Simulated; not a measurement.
**SiSe2 (model structure): what the settings do to the optical spectrum**

How far do the settings move the optical read-outs of SiSe2 (model structure)? The cell was made here by substitution or stacking, whether or not such a phase is known.

Main program and level: unnamed code; DFT, PBE, plane-wave PAW, default files, scalar-relativistic, independent-particle optical response without local fields.

### 1. Set-up

The cell holds 3 atoms: 2 Se and 1 Si. Cell: a = 3.558 Å, b = 3.558 Å, c = 29.505 Å, α = 90.0°, β = 90.0°, γ = 120.0°. All Sn replaced by Si in a single layer of SnSe2. Vacuum lies along c. The height across the vacuum is the one that the program set for its solve, not the one typed.

### 2. Relaxation

The structure was built or cut out here, so it is relaxed before any spectrum is computed.

This step: DFT, PBE, plane-wave PAW, default files, scalar-relativistic, relaxation.

Contents of input.yaml:

```yaml
crystal:
  lattice:
    - [3.55760369, 0.0, 0.0]
    - [-1.77880185, 3.08097517, 0.0]
    - [0.0, 0.0, 19.055728]
  atoms:
    - { symbol: Se, position: [0.33333333, 0.66666667, 0.42515242] }
    - { symbol: Se, position: [0.66666667, 0.33333333, 0.57484758] }
    - { symbol: Si, position: [0.0, 0.0, 0.5] }
  periodic: [true, true, false]
kpoints:
  mp_grid: { grid: [7, 7, 1] }
scf:
  occupations: { method: fermi_dirac, width: 0.05 }
hamiltonian:
  xc: pbe
  pseudopotentials: { kind: paw }
output:
  forces: true
  stress: true
relax:
  f_tol: 0.02
  max_steps: 50
  cell: {}
```

Started as:

```
> dft run input.yaml --threads 4 --pin off --max-ram 8192MiB --backend cpu --events-out ev --progress --plain --runs-dir out
```

Numbers of over 12 decimals in the logs are rounded to 6 here.

Log:

```text
[...]
F+E_penalty+E_count = -11574.95583936 eV   max|allowed force component| = 3.747e-4 eV/Å   (the final SCF, on the basis selected at the relaxed cell)
  cell:  # Å, volume = 314.7560 Å³
    - [3.509726, 2.8479016265406605e-9, 0]
    - [-1.754863, 3.039511, 0]
    - [0, 0, 29.505101]
  atoms:
    - { symbol: Se, position: [0.333333, 0.666667, 0.274273] }
    - { symbol: Se, position: [0.666667, 0.333333, 0.371573] }
    - { symbol: Si, position: [0, 0, 0.322923] }
[key lines of the parts left out:]
SCF converged after 6 iterations
Free energy (F): -11574.955839 eV
Fermi energy:    -5.350680 eV
P = ½ c Tr σ = -0.0004 N/m
```

It took 2.5 s on 4 threads of AMD EPYC 9R45, shared host; peak memory 0.65 GiB.

With the open boundary the program solves in a cell lengthened to 29.5 Å along the normal; volumes below are of that cell.

Step by step:

```
step  energy less that of the first step (eV)  largest force component (eV/Å)  volume (Å³)
   1                                   0.0000                          0.0109       323.40
   2                                  -0.0080                          0.2705       313.86
   3                                   0.0169                          0.5774       308.80
   4                                  -0.0138                          0.0076       315.06
   5                                  -0.0138                          0.0004       314.76
  6*                                  -0.0137                          0.0004       314.76
```

Relaxation steps marked * repeat the geometry before them on a plane-wave basis chosen anew for their cell, so energy and pressure can jump there. Relaxation step 3 was tried and not accepted.

The run keeps the 12 symmetry operations that it works with, so distortions that break them were not tested.

```
cell as run  before  after  change
      a (Å)   3.558  3.510  -1.3 %
      b (Å)   3.558  3.510  -1.3 %
```

The relaxed structure:

```xyz
3
Lattice="3.5097 0.0000 0.0000 -1.7549 3.0395 0.0000 0.0000 0.0000 29.5051" Properties=species:S:1:pos:R:3
Se    0.0000    2.0263    8.0924
Se    1.7549    1.0132   10.9633
Si    0.0000    0.0000    9.5279
```

The relaxation ends with a largest force component of 3.8e-4 eV/Å.

### 3. Spectrum

The spectrum is a sum over vertical transitions between filled and empty bands at the fixed density, so many empty bands are needed.

This step: DFT, PBE, plane-wave PAW, default files, scalar-relativistic, independent-particle optical response without local fields.

Contents of input.yaml:

```yaml
crystal:
  lattice:
    - [3.5097255628, 2.8e-09, 0.0]
    - [-1.7548627838, 3.0395114962, 0.0]
    - [0.0, 0.0, 17.87]
  atoms:
    - { symbol: Se, position: [0.3333333333, 0.6666666667, 0.4196739665] }
    - { symbol: Se, position: [0.6666666667, 0.3333333333, 0.5803260335] }
    - { symbol: Si, position: [0.0, 0.0, 0.5] }
kpoints:
  mp_grid: { grid: [7, 7, 1] }
scf:
  occupations: { method: fixed }
hamiltonian:
  xc: pbe
  pseudopotentials: { kind: paw }
output:
  optics:
    e_range: [0, 15]
    de: 0.05
    sigma: 0.2
    nscf_kmesh: { grid: [18, 18, 1] }
    bands: { spectra_wanted_up_to: 15 }
```

Log:

```text
[...]
Crystal: 3 atoms, lattice volume = 190.635 Å³
Basis set: ecut = 420 eV, 3725 PW (Γ)
Bands: 22, of which v1, the nominal top of the filled ones, is band 18 counted from 1 (17 counted from 0)
[...]
k-points: 8 of 49
[...]
SCF 1 converged in 11 iterations: F = -11574.955826 eV  dr2 = 2.96e-13
[...]
SCF converged after 11 iterations
Free energy (F): -11574.955826 eV
[...]
Fermi energy:    -1.038967 eV
[...]
(head of the table of spectra)
# eps_inf(xx yy zz) = 4.643852 4.643852 3.132132
# eps_inf_bands = all
# eps_inf_summed_bands(xx yy zz) = 4.630798 4.630798 3.118861
# eps_inf_completed(xx yy zz) = 4.643852 4.643852 3.132132
# k_sum = mesh_cells
# eps2_relative_error = 0.0007
# eps_inf_relative_error = 0.0038
# f_sum_n_eff(xx yy zz) = 15.643577 15.643577 15.609175 of n_electrons = 36.000000
# f_sum_n_eff_momentum_only(xx yy zz) = 16.414865 16.414865 16.283132
# n_bands = 59
# n_bands_set_by = photon_energy
# valid_up_to_ev = 20.796218
# evaluated_top_ev = 70.950000
# all_electron_strengths = true
# band_completion = completed
# lanczos_steps = 7
# wanted_up_to_ev = 15.000000
# change_inside_cells = 0.0002 (estimated)
```

Wall time 7.6 s (4 threads); peak memory 1.1 GiB.

Numbers from this step:

```
static polarisability along x                         : 5.182 Å
onset (0.5 % absorbance, or the direct gap if higher) : 1.383 eV
strongest absorbance peak                             : 4.943 eV
peak absorbance                                       : 23.83 %
least direct gap on the mesh                          : 1.089 eV
bands summed                                          : 59
spectra valid up to                                   : 20.80 eV
program's estimate of the k-sum error in Im epsilon   : 0.07 %
electrons in the f-sum                                : 15.64
```

The absorbance of the free sheet, E ∥ x or y has structure finer than the step of the table below, so its rows give means over 0.5 eV, whole bins alone (the curve runs from 0 to 15 eV). Peaks (eV: height): 4.00: 21.8, 4.95: 23.8, 7.75: 12.1.

The absorbance of the free sheet, E ∥ x or y by photon energy; means over each step:

photon energy (eV), absorbance of the free sheet, E ∥ x or y (%) and a bar:
```
      0.5        0.0 
      1.0        0.1 
      1.5        0.7 #
      2.0        1.6 ##
      2.5        2.6 ####
      3.0        5.9 ########
      3.5       13.2 ##################
      4.0       20.4 ############################
      4.5       17.1 #######################
      5.0       22.3 ##############################
      5.5       18.7 #########################
      6.0       18.7 #########################
      6.5       16.3 ######################
      7.0       12.0 ################
      7.5       10.4 ##############
      8.0       10.8 ###############
      8.5        9.6 #############
      9.0        8.6 ############
      9.5        6.6 #########
     10.0        4.7 ######
     10.5        3.9 #####
     11.0        4.5 ######
     11.5        4.7 ######
     12.0        4.7 ######
     12.5        4.2 ######
     13.0        3.8 #####
     13.5        3.8 #####
     14.0        3.9 #####
     14.5        3.2 ####
```

### 4. Sum at the mesh points, 18×18×1

How good is the plain sum over mesh points?

input.yaml, as its differences from that of step 3:

```diff
@@ -22,2 +22,3 @@
     nscf_kmesh: { grid: [18, 18, 1] }
+    kdotp_interpolation: "off"
     bands: { spectra_wanted_up_to: 15 }
```

Log:

```text
[...]
Crystal: 3 atoms, lattice volume = 190.635 Å³
Basis set: ecut = 420 eV, 3725 PW (Γ)
Bands: 22, of which v1, the nominal top of the filled ones, is band 18 counted from 1 (17 counted from 0)
[...]
k-points: 8 of 49
[...]
SCF 1 converged in 11 iterations: F = -11574.955826 eV  dr2 = 2.96e-13
[...]
SCF converged after 11 iterations
Free energy (F): -11574.955826 eV
[...]
Fermi energy:    -1.038967 eV
[...]
(head of the table of spectra)
# eps_inf(xx yy zz) = 4.649776 4.649776 3.132082
# eps_inf_bands = all
# eps_inf_summed_bands(xx yy zz) = 4.636723 4.636723 3.118811
# eps_inf_completed(xx yy zz) = 4.649776 4.649776 3.132082
# k_sum = mesh_points (output.optics.kdotp_interpolation: off)
# eps_inf_relative_error = 0.0024
# f_sum_n_eff(xx yy zz) = 15.637929 15.637929 15.604015 of n_electrons = 36.000000
# f_sum_n_eff_momentum_only(xx yy zz) = 16.416840 16.416840 16.282581
# n_bands = 59
# n_bands_set_by = photon_energy
# valid_up_to_ev = 20.833354
# evaluated_top_ev = 70.850000
# all_electron_strengths = true
# band_completion = completed
# lanczos_steps = 7
# wanted_up_to_ev = 15.000000
```

Elapsed: 3.8 s, on 4 threads; peak memory 0.77 GiB.

This step gave:

* static polarisability along x: 5.190 Å
* spectra valid up to: 20.83 eV

The sum runs over mesh points 0.11 Å⁻¹ apart with no interpolation, so peaks are partly noise of the mesh and static values carry its error.

The absorbance of the free sheet has structure finer than the step of the table below, so its rows give means over 0.5 eV, whole bins alone (the curve runs from 0 to 15 eV). Peaks (eV: height): base run 4.00: 21.8, 4.95: 23.8, 7.75: 12.1; sum at the mesh points, 18×18×1 3.95: 21.9, 5.20: 23.8, 5.90: 20.9, 7.65: 12.1.

The runs together. Table of absorbance of the free sheet by photon energy; means over each step:

```
photon energy (eV)  base run (%)  sum at the mesh points, 18×18×1 (%)
               0.5        5.9e-5                               1.0e-4
               1.0        0.0856                                0.102
               1.5         0.705                                0.706
               2.0          1.56                                 1.56
               2.5          2.62                                 2.78
               3.0          5.92                                 5.73
               3.5          13.2                                 13.0
               4.0          20.4                                 20.5
               4.5          17.1                                 17.3
               5.0          22.3                                 22.6
               5.5          18.7                                 17.7
               6.0          18.7                                 19.1
               6.5          16.3                                 16.8
               7.0          12.0                                 11.2
               7.5          10.4                                 10.9
               8.0          10.8                                 10.6
               8.5          9.58                                 9.68
               9.0          8.56                                 8.46
               9.5          6.63                                 6.64
              10.0          4.71                                 4.88
              10.5          3.94                                 3.71
              11.0          4.48                                 4.49
              11.5          4.71                                 4.77
              12.0          4.74                                 4.78
              12.5          4.23                                 4.09
              13.0          3.77                                 3.84
              13.5          3.79                                 3.80
              14.0          3.88                                 3.80
              14.5          3.16                                 3.35
```

The static polarisability hardly moves (5.182 to 5.190 Å) and the least direct gap stays at 1.09 eV, in 50 % of the base run's time.

### 5. Norm-conserving files

Norm-conserving potentials need a higher cutoff and treat the core region otherwise than PAW, so they check the potentials.

This step: DFT, PBE, plane waves, norm-conserving files, scalar-relativistic, independent-particle optical response without local fields.

input.yaml, as its differences from that of step 4:

```diff
@@ -15,3 +15,3 @@
   xc: pbe
-  pseudopotentials: { kind: paw }
+  pseudopotentials: { kind: nc }
 output:
@@ -22,3 +22,2 @@
     nscf_kmesh: { grid: [18, 18, 1] }
-    kdotp_interpolation: "off"
     bands: { spectra_wanted_up_to: 15 }
```

Log:

```text
[...]
Crystal: 3 atoms, lattice volume = 190.635 Å³
Basis set: ecut = 1170.089609 eV, 17259 PW (Γ)
Bands: 22, of which v1, the nominal top of the filled ones, is band 18 counted from 1 (17 counted from 0)
[...]
k-points: 8 of 49
[...]
SCF 1 converged in 8 iterations: F = -6714.110268 eV  dr2 = 8.47e-9
[...]
SCF converged after 8 iterations
Free energy (F): -6714.110268 eV
[...]
Fermi energy:    -0.909323 eV
[...]
(head of the table of spectra)
# eps_inf(xx yy zz) = 4.632261 4.632261 3.126511
# eps_inf_bands = all
# eps_inf_summed_bands(xx yy zz) = 4.611858 4.611858 3.106008
# eps_inf_completed(xx yy zz) = 4.632261 4.632261 3.126511
# k_sum = mesh_cells
# eps2_relative_error = 0.0008
# eps_inf_relative_error = 0.0038
# f_sum_n_eff(xx yy zz) = 16.928547 16.928547 16.881301 of n_electrons = 36.000000
# f_sum_n_eff_momentum_only(xx yy zz) = 14.942796 14.942796 14.905935
# n_bands = 60
# n_bands_set_by = photon_energy
# valid_up_to_ev = 21.255738
# evaluated_top_ev = 71.600000
# band_completion = completed
# lanczos_steps = 11
# wanted_up_to_ev = 15.000000
# change_inside_cells = 0.0002 (estimated)
```

It took 24 s on 4 threads; peak memory 2.2 GiB; 91 s of CPU time.

Read-outs, printed or worked out from the files:

* static polarisability along x: 5.165 Å
* onset (0.5 % absorbance, or the direct gap if higher): 1.385 eV
* strongest absorbance peak: 4.942 eV
* peak absorbance: 23.73 %
* least direct gap on the mesh: 1.091 eV
* bands summed: 60
* spectra valid up to: 21.26 eV
* program's estimate of the k-sum error in Im epsilon: 0.08 %
* electrons in the f-sum: 16.93

The absorbance of the free sheet has structure finer than the step of the table below, so its rows give means over 0.5 eV, whole bins alone (the curve runs from 0 to 15 eV). Peaks (eV: height): base run 4.00: 21.8, 4.95: 23.8, 7.75: 12.1; norm-conserving files 4.00: 21.8, 4.95: 23.7, 7.75: 12.1.

The runs together. Table of absorbance of the free sheet by photon energy; means over each step:

```
photon energy (eV)  base run (%)  norm-conserving files (%)
               0.5        5.9e-5                     5.7e-5
               1.0        0.0856                     0.0845
               1.5         0.705                      0.708
               2.0          1.56                       1.56
               2.5          2.62                       2.66
               3.0          5.92                       5.92
               3.5          13.2                       13.1
               4.0          20.4                       20.4
               4.5          17.1                       17.1
               5.0          22.3                       22.2
               5.5          18.7                       18.5
               6.0          18.7                       18.6
               6.5          16.3                       16.1
               7.0          12.0                       11.8
               7.5          10.4                       10.3
               8.0          10.8                       10.7
               8.5          9.58                       9.47
               9.0          8.56                       8.44
               9.5          6.63                       6.53
              10.0          4.71                       4.61
              10.5          3.94                       3.84
              11.0          4.48                       4.36
              11.5          4.71                       4.58
              12.0          4.74                       4.61
              12.5          4.23                       4.09
              13.0          3.77                       3.64
              13.5          3.79                       3.68
              14.0          3.88                       3.78
              14.5          3.16                       3.08
```

The static polarisability goes from 5.18 to 5.17 Å, the least direct gap stays at 1.09 eV, the onset stays at 1.38 eV and the strongest peak stays at 4.94 eV, at 3.2 times the base run's time.

### 6. Cost and result

Times are for 4 threads of AMD EPYC 9R45, shared host. The series side by side:

```
no.                                                run  static polarisability along x (Å)  least direct gap on the mesh (eV)   time  memory (GiB)
  1                                           spectrum                              5.182                              1.089  7.6 s           1.1
  2  sum at the mesh points, 18×18×1 (k not converged)                              5.190                              1.089  3.8 s          0.77
  3                              norm-conserving files                              5.165                              1.091   24 s           2.2
```

### 7. Results

| Property | Result |
| --- | --- |
| static polarisability along x | 5.18 Å |
| onset (0.5 % absorbance, or the direct gap if higher) | 1.38 eV |
| strongest absorbance peak | 4.94 eV |
| peak absorbance | 23.8 % |

What this shows: The static polarisability changes by under 1 % in “norm-conserving files” and “sum at the mesh points, 18×18×1”. In the base run the highest peak of the absorbance is 23.8 % of normally incident light, at 4.94 eV (E ∥ x, up to 15 eV). Excitons and phonon-assisted transitions are missing, and so are local fields; PBE gaps are as a rule too small, which pulls the onset down and the polarisability up. In the base run ε includes the program's bounded estimate of what the bands above those summed add. In the base run the cell is 17.9 Å high, and the in-plane polarisability is (ε − 1) times that height over 4π; a run in another cell uses its own height.

[Logs are printed without paths, hosts, clocks, repeated set-up lines and the standing remarks that a program may print on its own settings, such as how far it seeks lower states.]

[Hosts, paths, dates, database ids (printed as entryN), source tags and the programs' standing remarks are cut or masked in the printed files.]
